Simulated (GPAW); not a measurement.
# Angle-resolved view of monolayer GeS, strain +4 %

Wanted: the bands by layer, the work function or ionisation potential, and valence spectra of monolayer GeS, strain +4 %.

Program: GPAW 26.7.0. Level of theory: DFT, PBEsol, PAW datasets of GPAW, plane waves, scalar-relativistic. Results are calculated unless marked as measured.

### 1. Set-up

The cell holds 4 atoms: 2 Ge and 2 S. Cell: a = 3.792 Å, b = 4.471 Å, c = 17.681 Å, α = 90.0°, β = 90.0°, γ = 90.0°. It derives from GeS. How the cell was made: sheets cut from a layered crystal; 1 sheet; biaxial strain (%): 4. Regions: L1, 2 atoms (1 S and 1 Ge); L2, 2 atoms (1 Ge and 1 S). Vacuum lies along c.

As a file:

```xyz
4
Lattice="3.7918 0.0000 0.0000 0.0000 4.4710 0.0000 0.0000 0.0000 17.6810" Properties=species:S:1:pos:R:3
Ge    2.8439    2.8064   10.1810
S     0.9480    4.4607    9.8834
S     2.8439    2.2252    7.7977
Ge    0.9480    0.5709    7.5000
```

### 2. Relaxing the atoms

Levels and vacuum steps follow bond lengths, so the atoms are relaxed first.

Contents of run.py:

```python
import json
import numpy as np
from ase import Atoms
from ase.parallel import paropen
from gpaw import GPAW, PW, FermiDirac, Mixer, MixerDif, setup_paths
from ase.constraints import FixAtoms
from ase.optimize import BFGS

setup_paths.insert(0, '.')
atoms = Atoms(['Ge', 'S', 'S', 'Ge'],
              cell=[[3.79184, 0.0, 0.0], [0.0, 4.47096, 0.0], [0.0, 0.0, 17.68104]],
              scaled_positions=[[0.75, 0.6277, 0.575817], [0.25, 0.9977, 0.558982], [0.75, 0.4977, 0.441018], [0.25, 0.1277, 0.424183]],
              pbc=(True, True, True))
params = dict(mode=PW(420),
              xc='PBEsol',
              kpts={'size': (6, 6, 1), 'gamma': True},
              occupations=FermiDirac(0.02),
              nbands=-8,
              maxiter=200,
              txt='gs.txt',
              mixer=Mixer(0.05, 8, 80))
atoms.calc = calc = GPAW(**params)
opt = BFGS(atoms, trajectory='relax.traj', logfile='relax.log')
done = opt.run(fmax=0.03, steps=45)
atoms.get_potential_energy()
ef = calc.get_fermi_level()
nk, ns = len(calc.get_ibz_k_points()), calc.get_number_of_spins()
out = dict(free=atoms.get_potential_energy(force_consistent=True), ef=ef, nel=calc.get_number_of_electrons(), cell=atoms.cell[:], frac=atoms.get_scaled_positions(wrap=False),
           eig=[[calc.get_eigenvalues(k, s) for k in range(nk)] for s in range(ns)], forces=atoms.get_forces(apply_constraint=False), done=bool(done))
out['v'] = calc.get_electrostatic_potential().mean(axis=(0, 1))
with paropen('out.json', 'w') as f:
    json.dump(out, f, default=lambda a: a.tolist())
```

Command:

```
gpaw-setup -f PBEsol Ge > setup.log
gpaw-setup -f PBEsol S > setup.log
OMP_NUM_THREADS=1 mpirun -n 2 gpaw python run.py > run.log
```

Numbers of over 12 decimals in the logs are rounded to 6 here.

Log:

```text
__  _  _
 | _ |_)|_||  |
 |__||  | ||/\| - 26.7.0

units:  Angstrom and eV
cores:  2
OpenMP: True

Versions:

Paths:
        _gpaw.cpython-312-x86_64-linux-gnu.so

Git-hashes:

OMP_NUM_THREADS: 1

Environment variables:
  GPAW_CPUPY:          False
  GPAW_DEBUG:          False
  GPAW_MPI_BACKEND:    cgpaw
  GPAW_MPI_OPTIONS:    None
  GPAW_NO_C_EXTENSION: False
  GPAW_NO_GPU_MPI:     False
  GPAW_TRACE:          False
  GPAW_USE_GPUS:       False

Input parameters:
  mode=PW(ecut=420.0),
  kpts=MonkhorstPack(size=(6, 6, 1), gamma=True),
  maxiter=200,
  mixer=Pulay(name='pulay', nmaxold=8, beta=0.05, weight=80, sigma=0.015, g_ss=None),
  nbands=-8,
  occupations=Occupations(name='fermi-dirac', width=0.02, fixmagmom=False),
  xc=XC(name='PBEsol')

Diagonalizing LCAO Hamiltonian
Converting LCAO to pw mode
    .--------.
   /|        |
  / |        |
 *  |        |
 |  |        |
 |  |        |
 |  |        |
 |  |        |
 |  |        |
 |  |        |
 |  | S   Ge |
 |  |        |
 |  |        |
 |  |        |
 |  |    S   |
 |  Ge       |
 |  |        |
 |  |        |
 |  |        |
 |  |        |
 |  |        |
 |  |        |
 |  .--------.
 | /        /
 |/        /
 *--------*

Atoms  # Å, Bohr magnetons
|   | symbol |        x |        y |         z |    initial magnetic moments |
|---|--------|----------|----------|-----------|-----------------------------|
| 0 |     Ge | 2.843880 | 2.806422 | 10.181043 | ( 0.0000,  0.0000,  0.0000) |
| 1 |      S | 0.947960 | 4.460677 |  9.883383 | ( 0.0000,  0.0000,  0.0000) |
| 2 |      S | 2.843880 | 2.225197 |  7.797657 | ( 0.0000,  0.0000,  0.0000) |
| 3 |     Ge | 0.947960 | 0.570942 |  7.499997 | ( 0.0000,  0.0000,  0.0000) |

Unit cell  # Å
| periodic |        x |        y |         z |   lengths |    angles |
|----------|----------|----------|-----------|-----------|-----------|
|      yes | 3.791840 | 0.000000 |  0.000000 |  3.791840 | 90.000000 |
|      yes | 0.000000 | 4.470960 |  0.000000 |  4.470960 | 90.000000 |
|      yes | 0.000000 | 0.000000 | 17.681040 | 17.681040 | 90.000000 |

Number of symmetries: 1
Symmetry operations  # r_c * U_cc + t_c -> r_c
|   | kind |            matrix            |
|---|------|------------------------------|
| 0 |  E   |  1, 0, 0,  0, 1, 0,  0, 0, 1 |

BZ-sampling:
  Number of BZ points: 36
  Number of IBZ points: 20

  Monkhorst-Pack size: [6, 6, 1]
  Monkhorst-Pack shift: [0.083333, 0.083333, 0.0]

K-points  # in reciprocal-cell coordinates
|     |                                coordinates |     weight |
|-----|--------------------------------------------|------------|
|   0 | (  0.00000000,   0.00000000,   0.00000000) | 0.02777778 |
|   1 | (  0.00000000,   0.16666667,   0.00000000) | 0.05555556 |
|   2 | (  0.00000000,   0.33333333,   0.00000000) | 0.05555556 |
|   3 | (  0.00000000,   0.50000000,   0.00000000) | 0.02777778 |
|   4 | (  0.16666667,  -0.33333333,   0.00000000) | 0.05555556 |
|   5 | (  0.16666667,  -0.16666667,   0.00000000) | 0.05555556 |
|   6 | (  0.16666667,   0.00000000,   0.00000000) | 0.05555556 |
|   7 | (  0.16666667,   0.16666667,   0.00000000) | 0.05555556 |
|   8 | (  0.16666667,   0.33333333,   0.00000000) | 0.05555556 |
|   9 | (  0.16666667,   0.50000000,   0.00000000) | 0.05555556 |
| ... |                                            |            |
|  19 | (  0.50000000,   0.50000000,   0.00000000) | 0.02777778 |

Plane wave coefficients: 5876
Cutoff: 420.0 eV

Spin-components: 1 (collinear spins)
Bands:           18
Projectors:      20
Spin-degeneracy: 2
Datatype:        complex128

  Storage: CPU
  Wave functions: 33_828_480 bytes (16_914_240 per core)
  Projectors: 43_225_280 bytes (21_612_640 per core)

Parallelization:
  kpt:    2
  domain: 1
  band:   1

Density:
  Valence electrons: 20.0
  Components: 1
  Grid points: [18 24 84]
  Charge: 0.0  # |e|

Potential:
  Grid points: [18 24 84]

species:
  Ge:
    name:    Germanium
    Z:       32.0
    valence: 4
    core:    28
    charge:  0.0  # [|e|]
    compensation charges:
      type: gauss
      rc: 0.32  # [Å]
      lmax: 2
    cutoffs:
      filter: 1.77  # [Å]
      core: 3.42  # [Å]
    projectors
    | kind |    occ | energy [eV] | rcut [Å] |
    |------|--------|-------------|----------|
    |   4s |  2.000 |     -11.738 |    1.005 |
    |   4p |  2.000 |      -3.898 |    1.005 |
    |    s |        |      15.473 |    1.005 |
    |    p |        |      23.314 |    1.005 |
    |    d |        |       0.000 |    1.005 |

    Using partial waves for Ge as LCAO basis

  S:
    name:    Sulfur
    Z:       16.0
    valence: 6
    core:    10
    charge:  0.0  # [|e|]
    compensation charges:
      type: gauss
      rc: 0.24  # [Å]
      lmax: 2
    cutoffs:
      filter: 1.77  # [Å]
      core: 1.66  # [Å]
    projectors
    | kind |    occ | energy [eV] | rcut [Å] |
    |------|--------|-------------|----------|
    |   3s |  2.000 |     -17.192 |    0.974 |
    |   3p |  4.000 |      -6.978 |    0.979 |
    |    s |        |      10.020 |    0.974 |
    |    p |        |      20.234 |    0.979 |
    |    d |        |       0.000 |    0.900 |

    Using partial waves for S as LCAO basis

Reference energy: -135791.918536  # eV

eigensolver:
  PPCG
  Converge bands: occupied
  niter=2

density mixing:
  Pulay-Mixer
  Linear mixing parameters: 0.05
  Old densities: 8
  Fourier metric: weight=80, sigma=0.015

occupation numbers:
  Fermi-Dirac:
    width: 0.0200  # eV

poisson solver:
  ecut: 3360.0  # eV

xc functional:
  name: PBEsol with 2 nearest neighbor stencil

Initialization done in: 3.016 s

convergence criteria:
- Maximum [total energy] change in last 3 cyles: 0.0005 eV / valence electron
- Maximum integral of absolute [dens]ity change: 0.0001 electrons / valence electron
- Maximum integral of absolute [eigenst]ate change: 4e-08 eV^2 / valence electron
maximum number of iterations: 200

SCF iterations
|iter     |     time |      energy | eigst |  dens |
|---------|----------|-------------|-------|-------|
|iter:   1|          |  -19.708954 | -0.32 |       |
|iter:   2|          |  -19.607406 | -1.80 | -0.96 |
|iter:   3|          |  -19.272905 | -1.99 | -1.01 |
|iter:   4|          |  -19.266138 | -3.28 | -1.29 |
|iter:   5|          |  -19.243299 | -2.89 | -1.34 |
|iter:   6|          |  -19.248543 | -3.29 | -1.99 |
|iter:   7|          |  -19.240359c| -3.37 | -1.95 |
|iter:   8|          |  -19.240375c| -4.93 | -2.54 |
|iter:   9|          |  -19.240317c| -5.02 | -2.53 |
|iter:  10|          |  -19.240150c| -5.08 | -2.65 |
|iter:  11|          |  -19.240153c| -6.25 | -2.86 |
[...]
Entropy:          -0.000000
  Spinorbit:         0.000000
  ----------------------------
  Free energy:     -19.311427
  Extrapolated:    -19.311427

dipole moment: (0.000300, 9.258831, 0.001416)  # |e|*Ang

Fermi level: -1.115
Eigenvalues  # (at kpt = [0.000, 0.000, 0.000])
| band index |      eig [eV] | occ [0-2] |
|------------|---------------|-----------|
[...]
|        ... |               |           |
[...]
Gap: 1.836 eV
Transition (v -> c):
  (s=0, k=0, n=9, [0.00, 0.00, 0.00]) -> (s=0, k=2, n=10, [0.00, 0.33, 0.00])
Direct/indirect transitions are different
Direct gap: 1.971 eV
Transition at: (s=0, k=2, n=9, [0.00, 0.33, 0.00])

Forces  # eV/Ang
|        x |        y |        z |
|----------|----------|----------|
[...]
Force computation time: 0.175  # s
    .--------.
   /|        |
  / |        |
 *  |        |
[...]
|  | S      |
 |  |     Ge |
[...]
|  |    S   |
 |  Ge       |
[...]
|  .--------.
 | /        /
 |/        /
 *--------*

Atoms  # Å, Bohr magnetons
|   | symbol |        x |        y |         z |    initial magnetic moments |
|---|--------|----------|----------|-----------|-----------------------------|
| 0 |     Ge | 2.843880 | 2.829409 | 10.081515 | ( 0.0000,  0.0000,  0.0000) |
| 1 |      S | 0.947960 | 4.439296 |  9.902403 | ( 0.0000,  0.0000,  0.0000) |
| 2 |      S | 2.843880 | 2.203826 |  7.778712 | ( 0.0000,  0.0000,  0.0000) |
| 3 |     Ge | 0.947960 | 0.593923 |  7.599591 | ( 0.0000,  0.0000,  0.0000) |

Unit cell  # Å
| periodic |        x |        y |         z |   lengths |    angles |
|----------|----------|----------|-----------|-----------|-----------|
|      yes | 3.791840 | 0.000000 |  0.000000 |  3.791840 | 90.000000 |
|      yes | 0.000000 | 4.470960 |  0.000000 |  4.470960 | 90.000000 |
|      yes | 0.000000 | 0.000000 | 17.681040 | 17.681040 | 90.000000 |

Initialization done in: 0.381 s

convergence criteria:
- Maximum [total energy] change in last 3 cyles: 0.0005 eV / valence electron
- Maximum integral of absolute [dens]ity change: 0.0001 electrons / valence electron
- Maximum integral of absolute [eigenst]ate change: 4e-08 eV^2 / valence electron
maximum number of iterations: 200

SCF iterations
|iter     |     time |      energy | eigst |  dens |
|---------|----------|-------------|-------|-------|
|iter:   1|          |  -19.312810c| -3.55 |       |
[...]
|iter:   6|          |  -19.311825c| -6.80 | -3.68 |
|iter:   7|          |  -19.311824c| -6.92 | -3.76 |
|iter:   8|          |  -19.311824c| -7.75c| -4.11c|

Converged in 8 steps
SCF loop duration: 11.517 s (1.440 s/step)
Energy contributions relative to reference atoms: (reference = -135791.918536)

Energy contributions:
  Kinetic:          19.627325
  Coulomb:         -21.707240
  Zero:              0.084163
  External:          0.000000
  Xc:              -17.316072
  Entropy:          -0.000000
  Spinorbit:         0.000000
  ----------------------------
  Free energy:     -19.311824
  Extrapolated:    -19.311824

dipole moment: (-0.000006, 9.252456, -0.000009)  # |e|*Ang

Fermi level: -1.115
Eigenvalues  # (at kpt = [0.000, 0.000, 0.000])
| band index |      eig [eV] | occ [0-2] |
|------------|---------------|-----------|
[...]
|        ... |               |           |
[...]
Gap: 1.817 eV
Transition (v -> c):
  (s=0, k=0, n=9, [0.00, 0.00, 0.00]) -> (s=0, k=2, n=10, [0.00, 0.33, 0.00])
Direct/indirect transitions are different
Direct gap: 1.978 eV
Transition at: (s=0, k=2, n=9, [0.00, 0.33, 0.00])

Forces  # eV/Ang
|        x |        y |        z |
|----------|----------|----------|
| -0.00000 | -0.03245 | -0.01343 |  # Ge   0
|  0.00000 |  0.03394 | -0.03730 |  # S    1
| -0.00000 |  0.03381 |  0.03700 |  # S    2
|  0.00000 | -0.03235 |  0.01335 |  # Ge   3

Force computation time: 0.194  # s
    .--------.
   /|        |
  / |        |
 *  |        |
[...]
|  | S      |
 |  |     Ge |
 |  |        |
 |  |        |
 |  |    S   |
 |  Ge       |
 |  |        |
 |  |        |
 |  |        |
 |  |        |
 |  |        |
 |  |        |
 |  .--------.
 | /        /
 |/        /
 *--------*

Atoms  # Å, Bohr magnetons
|   | symbol |        x |        y |         z |    initial magnetic moments |
|---|--------|----------|----------|-----------|-----------------------------|
| 0 |     Ge | 2.843880 | 2.829941 | 10.086751 | ( 0.0000,  0.0000,  0.0000) |
| 1 |      S | 0.947960 | 4.438560 |  9.890041 | ( 0.0000,  0.0000,  0.0000) |
| 2 |      S | 2.843880 | 2.203082 |  7.791038 | ( 0.0000,  0.0000,  0.0000) |
| 3 |     Ge | 0.947960 | 0.594461 |  7.594335 | ( 0.0000,  0.0000,  0.0000) |

Unit cell  # Å
| periodic |        x |        y |         z |   lengths |    angles |
|----------|----------|----------|-----------|-----------|-----------|
|      yes | 3.791840 | 0.000000 |  0.000000 |  3.791840 | 90.000000 |
|      yes | 0.000000 | 4.470960 |  0.000000 |  4.470960 | 90.000000 |
|      yes | 0.000000 | 0.000000 | 17.681040 | 17.681040 | 90.000000 |

Initialization done in: 0.382 s

convergence criteria:
- Maximum [total energy] change in last 3 cyles: 0.0005 eV / valence electron
- Maximum integral of absolute [dens]ity change: 0.0001 electrons / valence electron
- Maximum integral of absolute [eigenst]ate change: 4e-08 eV^2 / valence electron
maximum number of iterations: 200

SCF iterations
|iter     |     time |      energy | eigst |  dens |
|---------|----------|-------------|-------|-------|
|iter:   1|          |  -19.313489c| -3.30 |       |
|iter:   2|          |  -19.313003c| -4.99 | -2.42 |
|iter:   3|          |  -19.311702c| -4.10 | -2.49 |
|iter:   4|          |  -19.311697c| -5.78 | -3.06 |
|iter:   5|          |  -19.311624c| -5.88 | -3.10 |
|iter:   6|          |  -19.311621c| -6.60 | -3.54 |
|iter:   7|          |  -19.311618c| -6.62 | -3.62 |
|iter:   8|          |  -19.311618c| -7.73c| -3.95 |
|iter:   9|          |  -19.311618c| -7.62c| -4.03c|

Converged in 9 steps
SCF loop duration: 13.034 s (1.448 s/step)
Energy contributions relative to reference atoms: (reference = -135791.918536)

Energy contributions:
  Kinetic:          19.945321
  Coulomb:         -21.959045
  Zero:              0.083479
  External:          0.000000
  Xc:              -17.381373
  Entropy:          -0.000000
  Spinorbit:         0.000000
  ----------------------------
  Free energy:     -19.311618
  Extrapolated:    -19.311618

dipole moment: (0.000021, 9.248924, 0.000046)  # |e|*Ang

Fermi level: -1.115
Eigenvalues  # (at kpt = [0.000, 0.000, 0.000])
| band index |      eig [eV] | occ [0-2] |
|------------|---------------|-----------|
[...]
|        ... |               |           |
[...]
|         10 |        -0.159 |     0.000 |
|         11 |         0.190 |     0.000 |
|         12 |         0.822 |     0.000 |
|         13 |         1.776 |     0.000 |
|         14 |         2.350 |     0.000 |
|         15 |         3.061 |     0.000 |
|         16 |         3.217 |     0.000 |
|         17 |         3.738 |     0.000 |

Gap: 1.795 eV
Transition (v -> c):
  (s=0, k=0, n=9, [0.00, 0.00, 0.00]) -> (s=0, k=2, n=10, [0.00, 0.33, 0.00])
Direct/indirect transitions are different
Direct gap: 1.988 eV
Transition at: (s=0, k=2, n=9, [0.00, 0.33, 0.00])

Forces  # eV/Ang
|        x |        y |        z |
|----------|----------|----------|
| -0.00000 | -0.01753 |  0.00818 |  # Ge   0
|  0.00000 |  0.01894 |  0.01825 |  # S    1
| -0.00000 |  0.01902 | -0.01735 |  # S    2
|  0.00000 | -0.01762 | -0.00751 |  # Ge   3

Force computation time: 0.165  # s

timing:  # [seconds]
  Total:  198.754  # ━━━━━━━━━━━━━━━━━━━━━━━━━━━━━━━━━━━━━━━━━━━━━━━━━━━━━━━━
  Init:     2.441  # ╸
  SCF:    188.701  # ━━━━━━━━━━━━━━━━━━━━━━━━━━━━━━━━━━━━━━━━━━━━━━━━━━━━━
  Forces:   2.260  # ╸
  Move:     4.389  # ━

Max RSS: 244.754  # MiB
```

Run time: 3.3 min. Hardware: 2 MPI ranks of Intel Xeon at 2.80GHz (Skylake/Cascade Lake), shared host.

Relaxation path:

```csv
step,energy less that of the first step (eV),largest force (eV/Å)
1,0.0000,0.7049
2,-0.0170,0.6173
3,-0.0665,0.1266
4,-0.0672,0.0801
5,-0.0675,0.0709
6,-0.0692,0.1156
7,-0.0699,0.0927
8,-0.0705,0.0519
9,-0.0711,0.0499
10,-0.0713,0.0719
11,-0.0717,0.0504
12,-0.0715,0.0263
```

The atoms that moved most (Å):

```csv
atom,dx,dy,dz,length
Ge4,0.000,0.024,0.094,0.097
Ge1,0.000,0.024,-0.094,0.097
S2,0.000,-0.022,0.007,0.023
S3,0.000,-0.022,-0.007,0.023
```

The relaxed structure:

```cif
data_structure
_symmetry_space_group_name_H-M 'P 1'
_symmetry_Int_Tables_number 1
_cell_length_a 3.7918
_cell_length_b 4.4710
_cell_length_c 17.6810
_cell_angle_alpha 90.000
_cell_angle_beta 90.000
_cell_angle_gamma 90.000
_cell_volume 299.75
loop_
_atom_site_label
_atom_site_type_symbol
_atom_site_fract_x
_atom_site_fract_y
_atom_site_fract_z
_atom_site_occupancy
Ge1 Ge 0.75000 0.63296 0.57048 1
S2 S 0.25000 0.99275 0.55936 1
S3 S 0.75000 0.49275 0.44064 1
Ge4 Ge 0.25000 0.13296 0.42952 1
```

Numbers from this step:

```
free energy                                                         : -19.31 eV
Fermi energy                                                        : -1.115 eV
gap on the k-mesh                                                   : 1.795 eV
ionisation potential, upper face                                    : 5.208 eV
upper vacuum level less the lowest empty level (Kohn–Sham affinity) : 3.412 eV
ionisation potential, lower face                                    : 5.208 eV
```

The relaxation ends 18 meV an atom lower, with a reported largest force of 0.026 eV/Å.

(Part 1 of 2 ends here.)

[Logs are printed without paths, hosts, clocks, repeated set-up lines and the standing remarks that a program may print on its own settings, such as how far it seeks lower states.]

[Hosts, paths, dates, database ids (printed as entryN), source tags and the programs' standing remarks are cut or masked in the printed files.]

[Maps of the electrostatic potential energy from the unnamed code leave out the sawtooth potential of an applied field or a dipole correction, so their vacuum need not be flat; work functions include it.]
